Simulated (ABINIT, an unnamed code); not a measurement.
# Excitons of K2Se (Fm-3m): kernels and approximations, part 2 of 2

Wanted: excitons and ε₂ of K2Se (Fm-3m), with cost.

ABINIT 10.8.3 and the unnamed code; LDA and many-body steps on it, plane waves. Known limits of the many-body steps: not at the basis limit; no spin-orbit coupling; coarse k mesh; bindings not settled in the k mesh.

So far. Step 8 (Dielectric constant by perturbation theory): The field response gives a mean ε∞ of 3.42, which the model screening below takes as its input. Step 10 (Empty states on the mesh, 4×4×4 mesh, 36 bands): On this mesh the gap is 2.005 eV.

**12. Empty states on the mesh, 4×4×4 mesh, 36 bands**

This step: DFT, LDA, plane waves, norm-conserving pseudopotentials.

The input, run.abi:

```
acell 3*1.0 Angstrom
rprim 
  -0.000000000000 3.838000000000 3.838000000000
  3.838000000000 -0.000000000000 3.838000000000
  3.838000000000 3.838000000000 -0.000000000000
ntypat 2
znucl 19 34
natom 3
typat 1 1 2
xred 
  0.250000000000 0.250000000000 0.250000000000
  0.750000000000 0.750000000000 0.750000000000
  0.000000000000 0.000000000000 0.000000000000
pp_dirpath "pseudos"
pseudos "K.upf, Se.upf"
ecut 48
ngkpt 4 4 4
nshiftk 1
shiftk 0.11 0.21 0.31
kptopt 3
chksymbreak 0
iscf -2
irdden 1
istwfk *1
nband 36
nbdbuf 4
tolwfr 1e-09
nstep 60
prtvol 0
indata_prefix "in"
outdata_prefix "out"
tmpdata_prefix "tmp"
```

On the command line:

```bash
> OMP_NUM_THREADS=1 mpirun -n 4 abinit run.abi > log
```

Hardware: 4 MPI ranks of Intel Xeon Platinum 8488C (Sapphire Rapids), shared host.

Numbers from this step:

```
gap                                                           : 2.005 eV
k of the valence top                                          : -0.4725, -0.4475, 0.0775
k of the conduction bottom                                    : 0.0275, 0.0525, 0.0775
least direct gap                                              : 2.141 eV
k points computed                                             : 64
lowest point of the top converged band, above the valence top : 8.875 eV
```

On this mesh the gap is 2.005 eV.

**13. Denser, shifted k mesh (4×4×4)**

This step: Bethe-Salpeter equation on LDA with a scissors shift, plane waves, norm-conserving pseudopotentials.

Changes to run.abi since step 12:

```diff
@@ -21,10 +21,23 @@
 chksymbreak 0
-iscf -2
+istwfk *1
+occopt 1
+irdwfk 1
+optdriver 99
+bs_calctype 1
+mbpt_sciss 1.161 eV
+bs_loband 19
+nband 27
+bs_exchange_term 1
+bs_coulomb_term 21
+bs_coupling 0
+bs_algorithm 2
+bs_freq_mesh 0 9 0.05 eV
+zcut 0.15 eV
+ecuteps 3
+ecutwfn 24
+inclvkb 2
+mdf_epsinf 3.42
 irdden 1
-istwfk *1
-nband 36
-nbdbuf 4
-tolwfr 1e-09
-nstep 60
-prtvol 0
+bs_haydock_niter 300
+bs_haydock_tol -0.02 0
 indata_prefix "in"
```

Wall time 66 s (4 MPI ranks); peak memory 3 GiB; 4.4 min of CPU time.

This step gave:

| Item | Value |
| --- | --- |
| direct gap of the transition levels | 3.302 eV |
| transitions in the window | 1152 |
| Coulomb term of one mesh cell | 0.6182 eV |

**14. Window without empty bands**

Changes to run.abi since step 13:

```diff
@@ -16,6 +16,6 @@
 ecut 48
-ngkpt 4 4 4
+ngkpt 2 2 2
 nshiftk 1
-shiftk 0.11 0.21 0.31
-kptopt 3
+shiftk 0 0 0
+kptopt 1
 chksymbreak 0
@@ -28,16 +28,13 @@
 bs_loband 19
-nband 27
+nband 21
 bs_exchange_term 1
-bs_coulomb_term 21
+bs_coulomb_term 11
 bs_coupling 0
-bs_algorithm 2
-bs_freq_mesh 0 9 0.05 eV
+bs_algorithm 1
+bs_freq_mesh 0 6 0.05 eV
 zcut 0.15 eV
-ecuteps 3
+ecuteps 3.6
 ecutwfn 24
 inclvkb 2
-mdf_epsinf 3.42
-irdden 1
-bs_haydock_niter 300
-bs_haydock_tol -0.02 0
+irdscr 1
 indata_prefix "in"
```

The job ended after 1.9 s (4 MPI ranks; peak memory 0.06 GiB).

The run stopped with an error after 1.9 s.

The program's words: BSp%nbnds cannot be smaller than homo while BSp%nbnds = 21 and Dtset%nelect =    42.00

The fault put into this input: window without empty bands.

**15. The runs together**

Times are wall times on 4 MPI ranks of Intel Xeon Platinum 8488C (Sapphire Rapids), shared host, good to a factor of about two.

```
                           run   mesh  transitions  broadening (eV)  direct gap (eV)  lowest state (eV)  binding (eV)  mesh cell's term (eV)  tallest peak (eV)  height   time
                      excitons  2×2×2           96             0.15            3.198              2.408         0.791                  0.934               2.40    15.0  4.7 s
    triplet (no exchange term)  2×2×2           48             0.15            3.198              2.328         0.870                  0.934                  -       -  4.1 s
           beyond Tamm-Dancoff  2×2×2           48             0.15            3.198              2.410         0.788                  0.934               2.40    14.5  3.8 s
               model screening  2×2×2           96             0.15            3.198                  -             -                  1.236               2.20    13.6  4.4 s
denser, shifted k mesh (4×4×4)  4×4×4         1152             0.15            3.302                  -             -                  0.618               5.30    5.27   68 s
denser, shifted k mesh (4×4×4)  4×4×4         1152             0.15            3.302                  -             -                  0.618               5.30    5.27   66 s
```

**16. Outcome**

```yaml
excitons: lowest state 2.408 eV (not settled in the k mesh)
triplet_no_exchange_term: lowest state 2.328 eV (not settled in the k mesh)
beyond_tamm_dancoff: lowest state 2.410 eV (not settled in the k mesh)
model_screening: tallest peak 2.2 eV
denser_shifted_k_mesh_4x4x4: tallest peak 5.3 eV
denser_shifted_k_mesh_4x4x4: tallest peak 5.3 eV
```

What this shows: On the 2×2×2 mesh the lowest exciton lies at 2.408 eV, 0.791 eV below the direct gap; one cell of the mesh carries a screened Coulomb term of 0.93 eV, so this binding is not shown settled. Triplet (no exchange term), against «excitons (2×2×2)»: the lowest state moves by −0.079 eV (keys changed: nband, bs_exchange_term and bs_freq_mesh). Triplets are dark. Beyond Tamm-Dancoff, against «excitons (2×2×2)»: the lowest state stays within 0.01 eV (keys changed: nband, bs_coupling and bs_freq_mesh). Model screening, against «excitons (2×2×2)»: the tallest peak goes from 2.40 eV to 2.20 eV (keys changed: bs_coulomb_term, bs_algorithm, irdscr, mdf_epsinf, irdden, bs_haydock_niter and bs_haydock_tol). Denser, shifted k mesh (4×4×4), against «model screening (2×2×2)»: the tallest peak goes from 2.20 eV to 5.30 eV (keys changed: ngkpt, shiftk, kptopt, nband, ecuteps and the band window). Denser, shifted k mesh (4×4×4), against «denser, shifted k mesh (4×4×4)»: the tallest peak stays. For «beyond Tamm-Dancoff» the program prints the energy to 0.01 eV alone, so further digits and smaller shifts mean nothing. A rigid shift treats all transitions alike. In the G0W0 table the openings from the upper filled bands to the empty bands at the same k run from +1.03 to +2.01 eV (median +1.77), where the shift is +1.16 eV, so peaks stand off by such differences. Lines within a few meV of each other can be one level split by numerical noise, or distinct levels. Screening is static and electronic alone, and only transitions inside the band window count. The 2×2×2 mesh is coarse for this cell, which bears on the long-range parts of exchange and screening. The many-body steps are scalar-relativistic: spin-orbit coupling is not in them.

[Paths, hosts, dates, memory and timing lines, banners, echoed tables and standing remarks are left out of the program output.]

[Logs are printed without paths, hosts, clocks, repeated set-up lines and the standing remarks that a program may print on its own settings, such as how far it seeks lower states.]

[Runs of the session that timed out or met a known fault of the program may be left out.]

[Hosts, paths, dates, database ids (printed as entryN), source tags and the programs' standing remarks are cut or masked in the printed files.]

[G0W0 gaps are taken among the corrected bands and points alone; a level outside them can change the order at an edge.]

[Where the unnamed code stands beside ABINIT at settings called matched, ABINIT's density can come from a denser mesh and the files from another edition; pairs whose starting gaps differed by over 0.03 eV were left out, so agreement reads better than it is.]
